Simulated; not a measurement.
# Bilayer GaSe: surface electronic structure, part 2 of 3

Wanted: the bands by layer, the work function or ionisation potential, and valence spectra of bilayer GaSe.

What experiments report for this system:
- Band energy, valence band maximum against Fermi level, 3 tetralayers: -1.3 eV (ARPES, 60 eV photons; MBE grown on bilayer graphene; 300 K; relative to Fermi level, so depends on doping and band alignment with the graphene substrate). “Tunable Quasiparticle Band Gap in Few Layer GaSe/graphene Van der Waals Heterostructures”, 2017, arxiv:1707.01288.

DFT, PBE, plane-wave PAW, default files, scalar-relativistic (the session's first sound run).

So far, gap on the k-mesh (eV): step 2 (the crystal that the slab is cut from) 1.21.

## 4. Layer-resolved bands, DOS and potential

The main run: bands along the zone's path, each state's share in the top and middle regions, the DOS and the planar potential.

Contents of input.yaml:

```yaml
crystal:
  lattice:
    - [3.742, 0.0, 0.0]
    - [-1.871, 3.240667061, 0.0]
    - [0.0, 0.0, 27.7352]
  atoms:
    - { symbol: Se, position: [0.3333333333, 0.6666666667, 0.7313116073] }
    - { symbol: Ga, position: [0.6666666667, 0.3333333333, 0.6882273272] }
    - { symbol: Ga, position: [0.6666666667, 0.3333333333, 0.600159636] }
    - { symbol: Se, position: [0.3333333333, 0.6666666667, 0.5571945805] }
    - { symbol: Se, position: [0.6666666667, 0.3333333333, 0.4428054195] }
    - { symbol: Ga, position: [0.3333333333, 0.6666666667, 0.399840364] }
    - { symbol: Ga, position: [0.3333333333, 0.6666666667, 0.3117726728] }
    - { symbol: Se, position: [0.6666666667, 0.3333333333, 0.2686883927] }
kpoints:
  mp_grid: { grid: [12, 12, 1] }
scf:
  occupations: { method: fermi_dirac, width: 0.02 }
  n_extra_bands: 12
hamiltonian:
  xc: pbe
  pseudopotentials: { kind: paw }
output:
  forces: true
  write_potential: true
  volumetric_format: []
  dos:
    projected: true
    de: 0.05
    e_range: [-30, 12]
    method: { smearing: { sigma: 0.12, scheme: gaussian } }
  eigenstates:
    kpoints:
      - [0.33333333, 0.33333333, 0.0]
      - [0.31666667, 0.31666667, 0.0]
      - [0.3, 0.3, 0.0]
      - [0.28333333, 0.28333333, 0.0]
      - [0.26666667, 0.26666667, 0.0]
      - [0.25, 0.25, 0.0]
      # [... 40 more points ...]
      - [0.36666667, 0.26666667, 0.0]
      - [0.35, 0.3, 0.0]
    e_range: [-8.0, 6.0]
    unfold:
      supercell_matrix: [[1, 0, 0], [0, 1, 0], [0, 0, 1]]
      layers:
        axis: 3
        edges: [0.124467, 0.355806, 0.412881, 0.587119, 0.644193, 0.875532]
```

Run with:

```bash
$ dft run input.yaml --threads 4 --pin off --max-ram 14336MiB --backend cpu --events-out ev --progress --plain --runs-dir out
```

Numbers of over 12 decimals in the logs are rounded to 6 here.

Log:

```text
[...]
Crystal: 8 atoms, lattice volume = 336.333 Å³
Basis set: ecut = 420 eV, 6597 PW (Γ), exchange–correlation on 54×54×384 points (8 copies of the dense FFT grid, shifted against one another)
Bands: 70, of which v1, the nominal top of the filled ones, is band 58 counted from 1 (57 counted from 0)
Symmetry: 12 space group operations
[...]
k-points: 19 of 144
[...]
SCF iter   1: F=—  HF=-37013.043110 eV  |F-HF|=—  |Δ(HF+E_count)|=         —  Δρ=1.40e-3  dr2=1.97e-2  ethr=1.77e-3  ⟨swp⟩=7.1  Hψ=5151  notcnv=0  defer=5
[...]
SCF iter   8: F=-37013.037216 eV  HF=-37013.037216 eV  |F-HF|=4.91e-8  |Δ(HF+E_count)|=   6.13e-7  Δρ=3.28e-6  dr2=5.07e-8  ethr=8.62e-11  ⟨swp⟩=14.2  Hψ=10777  notcnv=0
SCF 1 converged in 8 iterations: F = -37013.037216 eV  dr2 = 5.07e-8
[...]
SCF converged after 8 iterations
Free energy (F): -37013.037216 eV
[...]
Internal energy: -37013.037216 eV  (E = F + TS)
E sigma→0 (E₀):  -37013.037216 eV
Fermi energy:    2.568637 eV
[...]
--- Forces (eV/Å), atoms counted from 1 ---
  atom   1  Se    -0.00000000    -0.00000000     0.08322135
  atom   2  Ga     0.00000000     0.00000000     0.07466643
  atom   3  Ga     0.00000000     0.00000000    -0.00758972
  atom   4  Se     0.00000000    -0.00000000     0.01796671
  atom   5  Se     0.00000000     0.00000000    -0.01796671
  atom   6  Ga    -0.00000000    -0.00000000     0.00758972
  atom   7  Ga     0.00000000    -0.00000000    -0.07466643
  atom   8  Se    -0.00000000     0.00000000    -0.08322135
  max |Σ_I F_I| component: 4.63e-18 eV/Å
--- Band table (eV; the first three rows and the last of 19) ---
  k-point 0: bands = [... 54 lower, 1.0165, 1.0634, 1.0634, 1.6580, 3.3939, 3.9457, 4.5040, 4.5528, ... 8 higher]
  k-point 1: bands = [... 54 lower, 0.9055, 0.9601, 1.0913, 1.7077, 3.9078, 4.3185, 4.9365, 4.9992, ... 8 higher]
  k-point 2: bands = [... 54 lower, 0.6305, 0.6991, 1.1430, 1.6269, 4.5321, 4.6696, 4.7787, 4.9753, ... 8 higher]
  k-point 18: bands = [... 54 lower, -0.2767, -0.2767, 0.0641, 0.0641, 3.7411, 4.0569, 4.7325, 4.7325, ... 8 higher]
```

The job ended after 18 s (4 threads of Arm Neoverse V2, shared host; peak memory 1.2 GiB).

Numbers from this step:

```
free energy                                                         : -37013.0372 eV
Fermi energy                                                        : 2.569 eV
gap on the k-mesh                                                   : 1.686 eV
share of occupied states in no projected shell                      : 0.003 of the occupied states in the window
ionisation potential, upper face                                    : 5.493 eV
upper vacuum level less the lowest empty level (Kohn–Sham affinity) : 3.807 eV
ionisation potential, lower face                                    : 5.493 eV
```

A(k,E), total over k along the path and E. Zero: valence-band maximum.

Ten even steps from '0' (0.0 eV⁻¹) to '9' (11.8 eV⁻¹), each cell a mean:
```
111000012343333366643222334111
221111222124343210023544452222
001111102410000000000012100000
211235554221012231000000000112
112320000121211224421000024321
221000000001111000123433421122
000000000000100000000011100000
000000000000000000000000000000
000000000000000000000000000000
000000001111111110000000000000
000002221237974212210000000000
001220003555255553112200000000
343211243330002312444566444443
211114522200000221113444641122
112244222000000022111000034211
013542210011111001211112222210
343101002211111220011110001233
100000120000000001200000000001
000002100000000000120000000000
001220000000000000002100000000
221000121100000112100122222222
222222101112221111122200000122
```
Columns: k along the path (Å⁻¹) from 0 to 2.65; rows upwards: E (eV) from -6.84 to 5.09.

A(k,E), top over k along the path and E. Zero: valence-band maximum.

Ten even steps from '_' (0.01 eV⁻¹) to '@' (3.29 eV⁻¹), each cell a mean:
```
......________..::--------------++**++==::......::----......
::::........::::::..::------::::______::--==----====::::::::
______......____::--..______________________......__________
........--======--......__..::::::..__________________......
....::::..________......::......::----::..________::--::....
::....________________......________..::--==----==::__....::
________________________..__________________....____________
____________________________________________________________
____________________________________________________________
________________..................__________________________
__________::::......--**@@##==::....::..____________________
____..::..______--==++==..==++==++--....::..________________
--==--....__..==::--::______::--..::--======++++==--======--
::........====::::::__________..--......::--====++==::..::::
......::==--::--..______________..--......________::--......
__..--==--....________........______..........::::....::..__
----::__________::::..........::::______..__________..::----
..__________..::__________________..::____________________..
__________::..________________________::____________________
____..::..______________________________::..________________
::::..______........____________......____..::::::::::::::::
::::::::::....____......::......____....::::__________....::
```
Columns: k along the path (Å⁻¹) from 0 to 2.65; rows upwards: E (eV) from -6.84 to 5.09.

A(k,E), middle over k along the path and E. Zero: valence-band maximum.

Ten even steps from '0' (0.01 eV⁻¹) to '9' (4.31 eV⁻¹), each cell a mean:
```
110000001211111234431111123011
110000111012221100012333341111
000010001310000000000011100000
111123333121012221000000000011
011110000121221222321000012210
110000000001110000122322320011
000000000000100000000011100000
000000000000000000000000000000
000000000000000000000000000000
000000001111111110000000000000
000002211137974211210000000000
000110003557476653111100000000
332111244330003323454455433323
210113531200000221123455641122
111244113000000031010000034211
013541220001110002100011112210
333101002211111220111100001333
210000120000000001200000000012
000002100000000000120000000000
001220000000000000002100000000
221000000000000000000122222222
111111000000110000011100000111
```
Columns: k along the path (Å⁻¹) from 0 to 2.65; rows upwards: E (eV) from -6.84 to 5.09.

Peaks of A(k,E) at the labelled points: for each region the eleven nearest the zero at most, each over 6 % of that point's highest, and the highest may be left out; weight and spread sum the levels within three half widths or 0.3 eV, so near peaks share levels. Peaks of the spectral function, the first 40 of 96 rows:

| point | weight on | E (eV) | A (1/eV) | weight near the peak | rms spread of levels (eV) |
| --- | --- | --- | --- | --- | --- |
| K | total | -4.24 | 7.327 | 2 | 0.065 |
| K | total | -4.12 | 7.507 | 3 | 0.174 |
| K | total | -3.82 | 7.394 | 3 | 0.172 |
| K | total | -3.7 | 7.317 | 2 | 0.063 |
| K | total | -2.52 | 12.92 | 2 | 0 |
| K | total | -1.98 | 13 | 2 | 0 |
| K | total | -1.64 | 12.95 | 2 | 0 |
| K | total | 2.04 | 6.442 | 1 | 0 |
| K | total | 2.34 | 6.448 | 1 | 0 |
| K | total | 3.02 | 12.74 | 2 | 0 |
| K | total | 4.36 | 12.84 | 2 | 0 |
| K | top | -4.24 | 1.212 | 0.437 | 0.061 |
| K | top | -4.12 | 2.076 | 0.793 | 0.17 |
| K | top | -3.82 | 2.447 | 0.856 | 0.165 |
| K | top | -3.7 | 1.643 | 0.563 | 0.061 |
| K | top | -2.52 | 2.49 | 0.382 | 0 |
| K | top | -1.98 | 4.278 | 0.665 | 0 |
| K | top | -1.64 | 2.977 | 0.456 | 0 |
| K | top | 2.04 | 1.406 | 0.217 | 0 |
| K | top | 2.34 | 1.766 | 0.276 | 0 |
| K | top | 3.02 | 3.149 | 0.494 | 0 |
| K | top | 4.36 | 3.271 | 0.509 | 0 |
| K | middle | -4.24 | 3.609 | 0.81 | 0.062 |
| K | middle | -4.12 | 2.334 | 1.048 | 0.165 |
| K | middle | -3.82 | 2.015 | 0.974 | 0.175 |
| K | middle | -3.7 | 3.129 | 0.692 | 0.06 |
| K | middle | -2.52 | 4.718 | 0.734 | 0 |
| K | middle | -1.98 | 2.287 | 0.341 | 0 |
| K | middle | -1.64 | 4.331 | 0.675 | 0 |
| K | middle | 2.04 | 1.391 | 0.217 | 0 |
| K | middle | 2.34 | 0.994 | 0.151 | 0 |
| K | middle | 3.02 | 3.565 | 0.561 | 0 |
| K | middle | 4.36 | 2.407 | 0.373 | 0 |
| Γ | total | -4.06 | 6.375 | 1 | 0 |
| Γ | total | -3.5 | 6.415 | 1 | 0 |
| Γ | total | -0.84 | 23.25 | 9 | 0.084 |
| Γ | total | -0.76 | 22.93 | 9 | 0.084 |
| Γ | total | -0.68 | 25.11 | 9 | 0.084 |
| Γ | total | -0.06 | 6.481 | 1 | 0 |
| Γ | total | 1.68 | 6.414 | 1 | 0 |

The DOS has structure finer than the step of the table below, so its rows give means over 1 eV, whole bins alone (the curve runs from -16.6 to 5.39 eV). Peaks (eV: height): total -14.5: 87.9, 5.1: 10.6; Se 4p -5.9: 2.05, -3.6: 4.15, -2.0: 8.03, 3.0: 2.66; Ga 4p -3.6: 2.17, 2.5: 2.65, 4.4: 5.03, 5.1: 5.44; Se 4s -14.7: 2.23, -12.1: 6.59; Ga 4s -6.8: 3.14, -6.4: 2.53, -5.9: 1.44, 3.0: 2.60.

The DOS by E, zero at the valence-band maximum; means over each step; values in states/eV/cell:

| E (eV) | total | Se 4p | Ga 4p | Se 4s | Ga 4s | Ga 3d |
| --- | --- | --- | --- | --- | --- | --- |
| -16 | 0 | 0 | 0 | 0 | 0 | 0 |
| -15 | 18.9 | 0.0575 | 0.106 | 0.577 | 0.0334 | 18.1 |
| -14 | 21.4 | 0.0500 | 0.0579 | 0.244 | 0.0781 | 20.9 |
| -13 | 3.41 | 0.0559 | 0.541 | 2.13 | 0.350 | 0.328 |
| -12 | 4.32 | 0.0280 | 0.634 | 3.07 | 0.128 | 0.454 |
| -11 | 0 | 0 | 0 | 0 | 0 | 0 |
| -10 | 0 | 0 | 0 | 0 | 0 | 0 |
| -9 | 0 | 0 | 0 | 0 | 0 | 0 |
| -8 | 0 | 0 | 0 | 0 | 0 | 0 |
| -7 | 2.41 | 0.752 | 0.154 | 0.108 | 1.37 | 0.00984 |
| -6 | 3.47 | 1.26 | 0.567 | 0.240 | 1.37 | 0.0103 |
| -5 | 1.13 | 0.550 | 0.110 | 0.0983 | 0.357 | 0.00471 |
| -4 | 3.15 | 1.83 | 0.780 | 0.147 | 0.361 | 0.0112 |
| -3 | 4.79 | 3.20 | 1.32 | 0.0808 | 0.143 | 0.0209 |
| -2 | 8.02 | 5.98 | 1.64 | 0.112 | 0.203 | 0.0378 |
| -1 | 4.33 | 3.01 | 0.998 | 0.0441 | 0.201 | 0.0207 |
| 0 | 0.699 | 0.486 | 0.144 | 0.00824 | 0.0435 | 0.00272 |
| 1 | 0.00107 | 3.2e-4 | 1.3e-4 | 1.4e-4 | 4.3e-4 | 0 |
| 2 | 2.44 | 0.786 | 0.860 | 0.131 | 0.487 | 0.00662 |
| 3 | 5.39 | 1.86 | 1.44 | 0.208 | 1.58 | 0.00951 |
| 4 | 3.70 | 0.642 | 2.12 | 0.185 | 0.189 | 0.00512 |

Simulated valence spectra by photon energy, shown to 13 eV, since a deeper line would dwarf them at some energies; the 100 % can be that line's tail at the edge; this run's widths, added to any smearing of the DOS itself: Gaussian 0.45 eV, Lorentzian 0.05 eV plus 0.03 an eV of depth. Intensity against binding energy, zero at the valence-band maximum; values in % of the maximum within 13 eV:

| binding energy (eV) | 21.2 eV | 60 eV | 1486.7 eV | 5414.7 eV | 9251.7 eV |
| --- | --- | --- | --- | --- | --- |
| -1.0 | 0.539 | 0.695 | 0.821 | 0.409 | 0.303 |
| -0.5 | 1.22 | 0.910 | 1.46 | 0.777 | 0.557 |
| 0.0 | 9.31 | 3.06 | 8.86 | 5.12 | 3.55 |
| 0.5 | 27.8 | 7.88 | 25.4 | 14.6 | 9.97 |
| 1.0 | 46.8 | 12.7 | 42.2 | 24.0 | 16.1 |
| 1.5 | 72.9 | 18.9 | 65.4 | 37.1 | 24.9 |
| 2.0 | 99.1 | 24.5 | 86.5 | 48.3 | 31.9 |
| 2.5 | 71.6 | 18.7 | 63.2 | 35.5 | 23.7 |
| 3.0 | 48.0 | 13.2 | 43.9 | 24.9 | 16.8 |
| 3.5 | 47.2 | 14.8 | 46.7 | 28.4 | 20.4 |
| 4.0 | 26.4 | 12.0 | 30.3 | 21.0 | 16.5 |
| 4.5 | 10.4 | 8.15 | 15.4 | 12.4 | 10.7 |
| 5.0 | 9.66 | 8.50 | 15.3 | 12.6 | 11.0 |
| 5.5 | 15.2 | 12.5 | 23.4 | 19.2 | 16.6 |
| 6.0 | 20.1 | 19.7 | 35.4 | 31.0 | 27.6 |
| 6.5 | 17.3 | 27.3 | 43.7 | 42.7 | 39.8 |
| 7.0 | 12.0 | 18.3 | 28.6 | 27.0 | 25.0 |
| 7.5 | 2.28 | 5.47 | 6.42 | 5.19 | 4.72 |
| 8.0 | 0.769 | 4.02 | 3.41 | 2.11 | 1.89 |
| 8.5 | 0.451 | 4.23 | 3.12 | 1.64 | 1.46 |
| 9.0 | 0.312 | 4.87 | 3.36 | 1.64 | 1.46 |
| 9.5 | 0.234 | 5.87 | 3.94 | 1.90 | 1.70 |
| 10.0 | 0.184 | 7.39 | 4.95 | 2.48 | 2.26 |
| 10.5 | 0.150 | 9.83 | 6.74 | 3.70 | 3.44 |
| 11.0 | 0.126 | 14.4 | 10.5 | 6.81 | 6.50 |
| 11.5 | - | 28.3 | 24.2 | 20.4 | 20.1 |
| 12.0 | - | 78.1 | 78.3 | 78.6 | 78.6 |
| 12.5 | - | 98.1 | 95.9 | 92.3 | 92.0 |

Maxima picked by a test of local sharpness, so broad peaks and shoulders can be missing; peaks within 0.45 eV of a curve's cut are left out. Valence peaks, by row:

| photon energy (eV) | binding energy (eV) | height (% of the maximum within 13 eV) | main shell | its share (%) |
| --- | --- | --- | --- | --- |
| 21.2 | 5.889 | 20.65 | Se 4p | 94.13 |
| 21.2 | 3.489 | 47.34 | Se 4p | 91.83 |
| 21.2 | 1.939 | 100 | Se 4p | 95.69 |
| 60 | 14.49 | 1275 | Ga 3d | 99.17 |
| 60 | 12.39 | 99.43 | Se 4s | 50.87 |
| 60 | 6.539 | 27.35 | Ga 4s | 61.58 |
| 60 | 3.539 | 14.96 | Se 4p | 51.72 |
| 60 | 1.939 | 24.6 | Se 4p | 71.99 |
| 1487 | 14.49 | 661.6 | Ga 3d | 97.63 |
| 1487 | 12.34 | 100 | Se 4s | 71.16 |
| 1487 | 6.489 | 43.79 | Ga 4s | 48.06 |
| 1487 | 3.539 | 46.94 | Se 4p | 73.29 |
| 1487 | 1.939 | 87.36 | Se 4p | 86.2 |
| 5415 | 14.49 | 85.81 | Ga 3d | 77.77 |
| 5415 | 12.29 | 100 | Se 4s | 93.26 |
| 5415 | 6.489 | 42.82 | Ga 4s | 60.72 |
| 5415 | 3.539 | 28.76 | Se 4p | 63.23 |
| 5415 | 1.939 | 48.78 | Se 4p | 81.41 |
| 9252 | 14.54 | 41.66 | Ga 3d | 52.36 |
| 9252 | 12.29 | 100 | Se 4s | 95.45 |
| 9252 | 6.489 | 39.92 | Ga 4s | 64.86 |
| 9252 | 3.589 | 20.81 | Se 4p | 52.74 |
| 9252 | 1.939 | 32.22 | Se 4p | 75.46 |

From the valence-band maximum. The planar mean, electrostatic potential by z:

| z (Å) | planar mean, electrostatic potential (eV) |
| --- | --- |
| 0 | 5.49 |
| 1 | 5.49 |
| 2 | 5.49 |
| 3 | 5.49 |
| 4 | 5.49 |
| 5 | 5.46 |
| 6 | 4.89 |
| 7 | -1.69 |
| 8 | -6.02 |
| 9 | -2.98 |
| 10 | 2.30 |
| 11 | -4.15 |
| 12 | -4.64 |
| 13 | 0.243 |
| 14 | 4.62 |
| 15 | -1.75 |
| 16 | -6.10 |
| 17 | -2.99 |
| 18 | 2.28 |
| 19 | -4.12 |
| 20 | -4.61 |
| 21 | 0.319 |
| 22 | 5.22 |
| 23 | 5.48 |
| 24 | 5.49 |
| 25 | 5.49 |
| 26 | 5.49 |
| 27 | 5.49 |

Shapes are the site's partial DOS without matrix elements, which overweights lines from ligand s bands. The intensity by emission energy less the core level's binding energy, zero at the valence-band maximum; read off at these points; 7 of 10 lines; values in % of the unpolarised maximum:

| emission energy less the core level's binding energy (eV) | Se K-beta valence | Se K-beta valence, E along x | Se K-beta valence, E along y | Se K-beta valence, E along z | Se L3-N1 | Ga K-beta valence | Ga K-beta valence, E along x |
| --- | --- | --- | --- | --- | --- | --- | --- |
| -16 | 1.94 | 1.94 | 1.94 | 1.95 | 9.01 | 6.06 | 6.21 |
| -15 | 2.64 | 2.64 | 2.64 | 2.62 | 22.9 | 11.0 | 11.4 |
| -14 | 3.17 | 3.24 | 3.24 | 3.02 | 38.8 | 18.6 | 18.8 |
| -13 | 3.52 | 3.67 | 3.67 | 3.22 | 81.5 | 30.3 | 32.4 |
| -12 | 3.87 | 4.07 | 4.07 | 3.48 | 86.9 | 29.8 | 34.4 |
| -11 | 4.48 | 4.73 | 4.73 | 3.99 | 27.6 | 16.3 | 18.1 |
| -10 | 5.83 | 6.25 | 6.25 | 5.00 | 10.7 | 10.4 | 10.3 |
| -9 | 8.49 | 9.32 | 9.32 | 6.82 | 5.97 | 9.83 | 8.39 |
| -8 | 14.0 | 15.9 | 15.9 | 10.2 | 4.80 | 13.5 | 9.69 |
| -7 | 24.1 | 27.9 | 27.9 | 16.7 | 7.81 | 24.4 | 14.6 |
| -6 | 33.9 | 38.5 | 38.5 | 24.5 | 9.43 | 35.2 | 20.7 |
| -5 | 42.2 | 44.7 | 44.7 | 37.3 | 6.81 | 39.8 | 31.4 |
| -4 | 61.2 | 59.4 | 59.4 | 64.7 | 6.92 | 65.8 | 62.4 |
| -3 | 86.7 | 81.0 | 81.0 | 98.0 | 5.51 | 93.1 | 92.5 |
| -2 | 99.8 | 90.7 | 90.7 | 118 | 5.15 | 99.4 | 94.8 |
| -1 | 77.9 | 68.9 | 68.9 | 95.9 | 3.14 | 74.8 | 58.5 |
| 0 | 44.0 | 36.3 | 36.3 | 59.4 | 1.51 | 37.8 | 26.0 |
| 1 | 22.4 | 18.6 | 18.6 | 30.2 | 0.810 | 17.4 | 12.7 |

Shapes are the site's partial DOS without matrix elements, which overweights lines from ligand s bands. Emission peaks, by row:

| line | energy (eV) | height (%) |
| --- | --- | --- |
| Se K-beta valence | -2.089 | 100 |
| Se K-beta valence, E along x | -2.139 | 91.05 |
| Se K-beta valence, E along y | -2.139 | 91.05 |
| Se K-beta valence, E along z | -2.039 | 118.1 |
| Se L3-N1 | -12.39 | 100 |
| Se L3-N1 | -6.389 | 10.5 |
| Ga K-beta valence | -12.49 | 33.12 |
| Ga K-beta valence | -2.189 | 100 |
| Ga K-beta valence, E along x | -12.39 | 37.22 |
| Ga K-beta valence, E along x | -2.389 | 98.58 |
| Ga K-beta valence, E along y | -12.39 | 37.22 |
| Ga K-beta valence, E along y | -2.389 | 98.58 |
| Ga K-beta valence, E along z | -12.89 | 26.4 |
| Ga K-beta valence, E along z | -6.039 | 64.31 |
| Ga K-beta valence, E along z | -1.489 | 115 |
| Ga L3-N1 | -12.94 | 17.43 |
| Ga L3-N1 | -6.539 | 100 |

The broadened DOS, unweighted empty DOS by E, zero at the valence-band maximum; read off at these points:

E (eV), broadened DOS, unweighted empty DOS (states/eV/cell) and a bar:
```
    -0.96       0.00 
    -0.76       0.00 
    -0.56       0.00 
    -0.36       0.00 
    -0.16       0.00 
     0.04       0.00 
     0.24       0.00 
     0.44       0.00 
     0.64       0.00 
     0.84       0.00 
     1.04       0.00 
     1.24       0.02 
     1.44       0.11 
     1.64       0.43 ##
     1.84       1.18 #####
     1.94       1.76 ########
     2.14       3.24 ##############
     2.34       4.83 #####################
     2.54       5.97 ##########################
     2.74       6.45 ############################
     2.84       6.48 ############################
     2.94       6.31 ###########################
     3.14       5.14 ######################
     3.34       3.19 ##############
     3.54       1.70 #######
     3.74       1.57 #######
     3.94       2.80 ############
     4.14       4.74 ####################
     4.34       6.28 ###########################
     4.54       6.66 #############################
     4.74       6.96 ##############################
```

The spectra weight each projected shell by its atomic cross section (Dirac–Hartree–Slater) and angular factor, for linear light with the analyser at 10° from the polarisation. Broadening, on top of any smearing of the DOS itself: a Gaussian of 0.45 eV and a Lorentzian of 0.05 eV plus 0.03 times the binding energy (full widths), Fermi edge at 20 K. Each atom is damped by exp[−depth/(λ cos θ)], θ = 30° from the normal, λ from the universal curve. Curves are cut 10 eV under the photon energy, above any shell that the free atom's threshold puts out of reach, or at the lower edge of the window: 11.1 eV at 21.2 eV, 16.6 eV at 60 eV, 16.6 eV at 1486.7 eV, 16.6 eV at 5414.7 eV and 16.6 eV at 9251.7 eV. Dipole terms alone, which is rough above 3 keV; no background, satellites or final-state effects.

How the area divides among the shells (%):

| shell | 21.2 eV | 60 eV | 1486.7 eV | 5414.7 eV | 9251.7 eV |
| --- | --- | --- | --- | --- | --- |
| Se 4s | 0.0 | 6.1 | 12.0 | 41.7 | 54.2 |
| Se 4p | 94.5 | 2.8 | 16.9 | 23.7 | 18.5 |
| Ga 4s | 0.1 | 2.4 | 4.3 | 14.3 | 18.0 |
| Ga 4p | 5.4 | 0.2 | 2.1 | 2.5 | 1.9 |
| Ga 3d | 0.0 | 88.5 | 64.6 | 17.8 | 7.5 |

[end of part 2 of 3]

[Logs are printed without paths, hosts, clocks, repeated set-up lines and the standing remarks that a program may print on its own settings, such as how far it seeks lower states.]

[Hosts, paths, dates, database ids (printed as entryN), source tags and the programs' standing remarks are cut or masked in the printed files.]

[Maps of the electrostatic potential energy from the program leave out the sawtooth potential of an applied field or a dipole correction, so their vacuum need not be flat; work functions include it.]
